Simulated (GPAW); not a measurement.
## Li2O: convergence and level of theory in optics

How far do the settings move the optical read-outs of Li2O?

Program: GPAW 26.7.0. Level of theory: DFT, PBE, plane-wave PAW (GPAW data sets), scalar-relativistic, RPA, optical limit. Results are calculated unless marked as measured.

## Step 1: The structure

Symmetry: Fm-3m, No. 225, cubic system. The conventional cell has a = 4.610 Å, b = 4.610 Å, c = 4.610 Å, α = 90.00°, β = 90.00°, γ = 90.00°. Nearest to O lie 8 Li at 2.00 Å. Nearest to Li lie 4 O at 2.00 Å. Farther neighbours and most contacts between anions are not listed.

Structure file:

```cif
data_structure
_symmetry_space_group_name_H-M 'Fm-3m'
_symmetry_Int_Tables_number 225
_cell_length_a 4.6100
_cell_length_b 4.6100
_cell_length_c 4.6100
_cell_angle_alpha 90.000
_cell_angle_beta 90.000
_cell_angle_gamma 90.000
_cell_volume 97.97
loop_
_atom_site_label
_atom_site_type_symbol
_atom_site_symmetry_multiplicity
_atom_site_Wyckoff_symbol
_atom_site_fract_x
_atom_site_fract_y
_atom_site_fract_z
_atom_site_occupancy
O1 O 4 a 0.00000 0.00000 0.00000 1
Li1 Li 8 c 0.25000 0.25000 0.75000 1
```

## Step 2: Ground state

First the ground state: is it a metal or has it a gap?

This step: DFT, PBE, plane-wave PAW (GPAW data sets), scalar-relativistic, ground state (GPAW 26.7.0).

gs.py

```python
from ase import Atoms
from ase.dft.bandgap import bandgap
from gpaw import GPAW, PW, FermiDirac

atoms = Atoms(['O', 'Li', 'Li'],
              cell=[[0.000000000000, 2.305000000000, 2.305000000000],
                    [2.305000000000, 0.000000000000, 2.305000000000],
                    [2.305000000000, 2.305000000000, 0.000000000000]],
              scaled_positions=[[0.000000000000, 0.000000000000, 0.000000000000],
                                [0.750000000000, 0.750000000000, 0.750000000000],
                                [0.250000000000, 0.250000000000, 0.250000000000]],
              pbc=[True, True, True])
atoms.calc = GPAW(mode=PW(500), xc='PBE', kpts={'size': (8, 8, 8), 'gamma': True},
                  occupations=FermiDirac(0.05), maxiter=150, txt='gs.txt')
print('energy (eV)', atoms.get_potential_energy())
print('Fermi level (eV)', atoms.calc.get_fermi_level())
print('valence electrons', atoms.calc.get_number_of_electrons())
print('gap (eV)', bandgap(atoms.calc, output=None)[0])
print('direct gap (eV)', bandgap(atoms.calc, direct=True, output=None)[0])
atoms.calc.write('gs.gpw')
```

On the command line:

```sh
$ OMP_NUM_THREADS=1 python gs.py
```

Numbers of over 12 decimals in the logs are rounded to 6 here.

The log of the run:

```text
__  _  _
 | _ |_)|_||  |
 |__||  | ||/\| - 26.7.0

Versions:
  Python: 3.12.14
  ASE:    3.29.0
  Numpy:  2.5.5
  Scipy:  1.18.1
  Libxc:  7.0.0

Input parameters:
  mode=PW(ecut=500.0),
  kpts=MonkhorstPack(size=(8, 8, 8), gamma=True),
  maxiter=150,
  occupations=Occupations(name='fermi-dirac', width=0.05, fixmagmom=False),
  xc=XC(name='PBE')

Diagonalizing LCAO Hamiltonian
Converting LCAO to pw mode

[...]
|          7 |        13.380 |     0.000 |
|          8 |        20.570 |     0.000 |

Gap: 4.962 eV
Transition (v -> c):
  (s=0, k=0, n=3, [0.00, 0.00, 0.00]) -> (s=0, k=24, n=4, [0.50, 0.50, 0.00])
Direct/indirect transitions are different
Direct gap: 5.262 eV
Transition at: (s=0, k=0, n=3, [0.00, 0.00, 0.00])

--- standard output ---
energy (eV) -13.998815
Fermi level (eV) 3.077134
valence electrons 8.0
gap (eV) 4.962204
direct gap (eV) 5.262434
[key lines of the parts left out:]
Converged in 8 steps
Free energy:     -13.998815
dipole moment: (-12.961718, -12.961718, -12.961718)  # |e|*Ang
```

It took 4.2 s on 1 thread of Arm Neoverse V2, shared host; peak memory 0.13 GiB.

Numbers from this step:

| Quantity | Value |
| --- | --- |
| energy | -14.00 eV |
| Fermi energy | 3.077 eV |
| gap on the k-mesh | 4.962 eV |
| direct gap on the mesh | 5.262 eV |
| electrons | 8 |

There is a gap, 4.96 eV on this mesh (points off the mesh can give less), so no carriers' term is needed.

## Step 3: Bands for the response

At the fixed density, many empty bands are solved on the mesh of the response, since the spectrum sums over them.

This step: DFT, PBE, plane-wave PAW (GPAW data sets), scalar-relativistic, bands at fixed density (GPAW 26.7.0).

nscf.py

```python
from ase.dft.bandgap import bandgap
from gpaw import GPAW, FermiDirac

calc = GPAW('gs.gpw').fixed_density(kpts={'size': (12, 12, 12), 'gamma': True}, nbands=25, convergence={'bands': 19},
                                    occupations=FermiDirac(0.001), txt='nscf.txt')
print('gap (eV)', bandgap(calc, output=None)[0])
print('direct gap (eV)', bandgap(calc, direct=True, output=None)[0])
print('top band over the Fermi level (eV)', min(calc.get_eigenvalues(kpt=k)[18] for k in range(len(calc.get_ibz_k_points()))) - calc.get_fermi_level())
calc.write('full.gpw', mode='all')
```

On the command line:

```sh
$ OMP_NUM_THREADS=1 python nscf.py
```

The log of the run:

```text
Diagonalizing LCAO Hamiltonian
Converting LCAO to pw mode
convergence criteria:
- Maximum integral of absolute [eigenst]ate change: 4e-08 eV^2 / valence electron
maximum number of iterations: 150

SCF iterations
|iter     |      energy | eigst |  dens |
|iter:   1||             | +3.08 |       |
|iter:   2||             | +1.14 |       |
|iter:   3||             | -1.14 |       |
|iter:   4||             | -2.89 |       |
|iter:   5||             | -4.61 |       |
|iter:   6||             | -6.01 |       |
|iter:   7||             | -7.14 |       |
|iter:   8||             | -7.93c|       |
SCF steps: 8
  __  _  _
 | _ |_)|_||  |
 |__||  | ||/\| - 26.7.0

Versions:
  Python: 3.12.14
  ASE:    3.29.0
  Numpy:  2.5.5
  Scipy:  1.18.1
  Libxc:  7.0.0

Input parameters:
  mode=PW(ecut=500.0),
  convergence={'bands': 19},
  gpts=array([18, 18, 18]),
  kpts=MonkhorstPack(size=(12, 12, 12), gamma=True),
  maxiter=150,
  nbands=25,
  occupations=Occupations(name='fermi-dirac', width=0.001, fixmagmom=False),
  parallel={},
  xc=XC(name='PBE')

--- standard output ---
gap (eV) 4.962204
direct gap (eV) 5.262434
top band over the Fermi level (eV) 33.328938
```

Wall time 16 s (1 thread); peak memory 0.16 GiB.

## Step 4: Dielectric function, RPA

Transitions between filled and empty bands, summed over the zone, give the optical response, so mesh, band count and broadening shape it.

The induced potential is part of this response.

This step: DFT, PBE, plane-wave PAW (GPAW data sets), scalar-relativistic, RPA, optical limit (GPAW 26.7.0).

df.py

```python
from gpaw.response.df import DielectricFunction

df = DielectricFunction('full.gpw', frequencies={'type': 'nonlinear', 'domega0': 0.03, 'omega2': 8},
                        ecut=60,
                        eta=0.2,
                        nbands=19,
                        txt='df.txt')
for direction in ['x']:
    df.get_dielectric_function(xc='RPA', direction=direction, filename=f'df_{direction}.csv')
```

On the command line:

```sh
$ OMP_NUM_THREADS=1 python df.py
```

The log of the run:

```text
Using integrator: PointIntegrator
NonLinearFrequencyDescriptor(from 0.000 to 63.145 eV, 494 points)
Nonperiodic BCs:  [False False False]
Using integrator: PointIntegrator
NonLinearFrequencyDescriptor(from 0.000 to 63.145 eV, 494 points)
Nonperiodic BCs:  [False False False]

Calculating chi0 body with:
    Ground state adapter containing:
    Number of spins: 1
    Number of kpoints: 1728
    Number of irreducible kpoints: 72
    Number of completely occupied states: 4
    Number of partially occupied states: 4

    Linear response parametrization:
    q_c: [0.0, 0.0, 0.0]
[...]
Calculating chi0 optical extensions with:
    Ground state adapter containing:
    Number of spins: 1
    Number of kpoints: 1728
    Number of irreducible kpoints: 72
    Number of completely occupied states: 4
    Number of partially occupied states: 4

    Linear response parametrization:
    Number of frequency points: 494
    Planewave cutoff: 60.0
    Number of bands: 19
    Number of planewaves: 27
    Broadening (eta): 0.2
Integrating chi0 head and wings.

Symmetries of q_c:
    Direct symmetries (Uq -> q): 48
    Indirect symmetries (TUq -> q): 0
In total 48 allowed symmetries.

72 groups of equivalent kpoints. 95.833333% reduction.

Integral kind: spectral function wings
```

Run time: 3.3 s. Hardware: 1 thread; peak memory 0.18 GiB.

This step gave:

```
electronic dielectric constant ε∞, mean over x, y and z (by symmetry where fewer were run) : 2.678
main peak of Im epsilon, first axis                                                        : 7.398 eV
```

Values under the direct gap are tails of Lorentzian lines. Table of Im ε, E ∥ x by photon energy; read off at these points:

photon energy (eV), Im ε, E ∥ x and a bar:
```
     0.00       0.00 
     0.50       0.00 
     1.00       0.01 
     1.50       0.01 
     2.00       0.02 
     2.50       0.03 
     3.00       0.03 
     3.50       0.05 
     4.00       0.07 #
     4.50       0.10 #
     5.00       0.19 ##
     5.50       0.59 #####
     6.00       1.07 #########
     6.50       1.93 ################
     7.00       3.23 ###########################
     7.38       3.54 ##############################
     7.50       3.42 #############################
     8.00       3.10 ##########################
     8.50       3.07 ##########################
     9.00       2.41 ####################
     9.50       0.96 ########
    10.00       0.51 ####
    10.50       0.84 #######
    11.00       1.86 ################
    11.50       2.01 #################
    12.00       1.89 ################
    12.50       1.95 #################
    13.00       2.58 ######################
    13.34       2.83 ########################
    13.50       2.63 ######################
    14.00       2.46 #####################
    14.50       1.85 ################
    15.00       1.49 #############
    15.50       1.16 ##########
    16.00       1.05 #########
    16.50       0.82 #######
    17.00       0.85 #######
    17.50       0.78 #######
    18.00       0.91 ########
    18.50       0.68 ######
    19.00       0.73 ######
    19.50       0.72 ######
    20.00       0.55 #####
    20.50       0.45 ####
    21.00       0.44 ####
    21.50       0.29 ##
```

The most distinct maxima of the Im ε, E ∥ x lie at 7.38 and 13.34 eV, the highest at 7.38 eV. 

## Step 5: ALDA kernel

ALDA on top of RPA lets exchange and correlation respond too.

This step: DFT, PBE, plane-wave PAW (GPAW data sets), scalar-relativistic, linear-response TDDFT with the ALDA kernel, optical limit (GPAW 26.7.0).

Edit df.py of step 4 so:

```diff
@@ -8,2 +8,2 @@
 for direction in ['x']:
-    df.get_dielectric_function(xc='RPA', direction=direction, filename=f'df_{direction}.csv')
+    df.get_dielectric_function(xc='ALDA', direction=direction, filename=f'df_{direction}.csv')
```

On the command line:

```sh
$ OMP_NUM_THREADS=1 python df.py
```

The log of the run:

```text
Using integrator: PointIntegrator
NonLinearFrequencyDescriptor(from 0.000 to 63.145 eV, 494 points)
Nonperiodic BCs:  [False False False]
Using integrator: PointIntegrator
NonLinearFrequencyDescriptor(from 0.000 to 63.145 eV, 494 points)
Nonperiodic BCs:  [False False False]

Calculating chi0 body with:
    Ground state adapter containing:
    Number of spins: 1
    Number of kpoints: 1728
    Number of irreducible kpoints: 72
    Number of completely occupied states: 4
    Number of partially occupied states: 4

    Linear response parametrization:
    q_c: [0.0, 0.0, 0.0]
[...]
Calculating chi0 optical extensions with:
    Ground state adapter containing:
    Number of spins: 1
    Number of kpoints: 1728
    Number of irreducible kpoints: 72
    Number of completely occupied states: 4
    Number of partially occupied states: 4

    Linear response parametrization:
    Number of frequency points: 494
    Planewave cutoff: 60.0
    Number of bands: 19
    Number of planewaves: 27
    Broadening (eta): 0.2
Integrating chi0 head and wings.

Symmetries of q_c:
    Direct symmetries (Uq -> q): 48
    Indirect symmetries (TUq -> q): 0
In total 48 allowed symmetries.

72 groups of equivalent kpoints. 95.833333% reduction.

Integral kind: spectral function wings
```

It took 3.6 s on 1 thread; peak memory 0.24 GiB.

Numbers from this step:

| Property | Result |
| --- | --- |
| electronic dielectric constant ε∞, mean over x, y and z (by symmetry where fewer were run) | 2.797 |
| main peak of Im epsilon, first axis | 6.880 eV |

The runs together. The Im ε by photon energy; read off at these points:

```tsv
photon energy (eV)	base run	ALDA kernel
0.00	0	0
0.50	0.00403	0.00456
1.00	0.00827	0.00936
1.50	0.0130	0.0147
2.00	0.0184	0.0210
2.50	0.0252	0.0288
3.00	0.0339	0.0390
3.50	0.0462	0.0535
4.00	0.0651	0.0762
4.50	0.0991	0.118
5.00	0.189	0.229
5.50	0.589	0.732
6.00	1.07	1.37
6.50	1.93	2.62
6.87	3.22	4.05
7.00	3.23	3.90
7.38	3.54	4.03
7.50	3.42	3.71
8.00	3.10	3.24
8.50	3.07	2.96
9.00	2.41	2.02
9.50	0.962	0.801
10.00	0.512	0.483
10.50	0.836	0.903
11.00	1.86	1.99
11.50	2.01	2.02
12.00	1.89	1.91
12.50	1.95	2.11
13.00	2.58	2.85
13.25	2.81	3.08
13.34	2.83	3.06
13.50	2.63	2.79
14.00	2.46	2.56
14.50	1.85	1.86
15.00	1.49	1.51
15.50	1.16	1.17
16.00	1.05	1.06
16.50	0.817	0.832
17.00	0.851	0.880
17.50	0.783	0.811
18.00	0.911	0.934
18.50	0.678	0.670
19.00	0.727	0.730
19.50	0.725	0.720
20.00	0.551	0.537
20.50	0.453	0.449
21.00	0.441	0.434
21.50	0.285	0.280
```

ε∞ goes from 2.68 to 2.80 and the main peak goes from 7.40 to 6.88 eV, at about the same cost with the bands' step included (this step alone took 3.6 s, against 3.3 s).

## Step 6: Summary of results

- electronic dielectric constant ε∞, mean over x, y and z (by symmetry where fewer were run) (RPA): 2.68
- main peak of Im epsilon, first axis: 7.40 eV

ε∞ moves in “ALDA kernel” (+4 %). On the mesh the gap is 4.96 eV and the least direct gap 5.26 eV, so on this mesh the band edges lie at different points. In the base spectrum excitons and phonon-assisted transitions are missing; PBE gaps are as a rule too small, which pulls the onset down and ε∞ up. The sum runs over mesh points, so small or evenly spaced maxima can still be ripples of the mesh. In this version of GPAW the matrix elements of the optical limit are incomplete, which can lower ε − 1 by up to a tenth where first-row anions or d states rule, and shift it by more in d metals.

[Machine, clock and banner lines and Python warnings are left out of the logs.]

[Logs are printed without paths, hosts, clocks, repeated set-up lines and the standing remarks that a program may print on its own settings, such as how far it seeks lower states.]

[Hosts, paths, dates, database ids (printed as entryN), source tags and the programs' standing remarks are cut or masked in the printed files.]
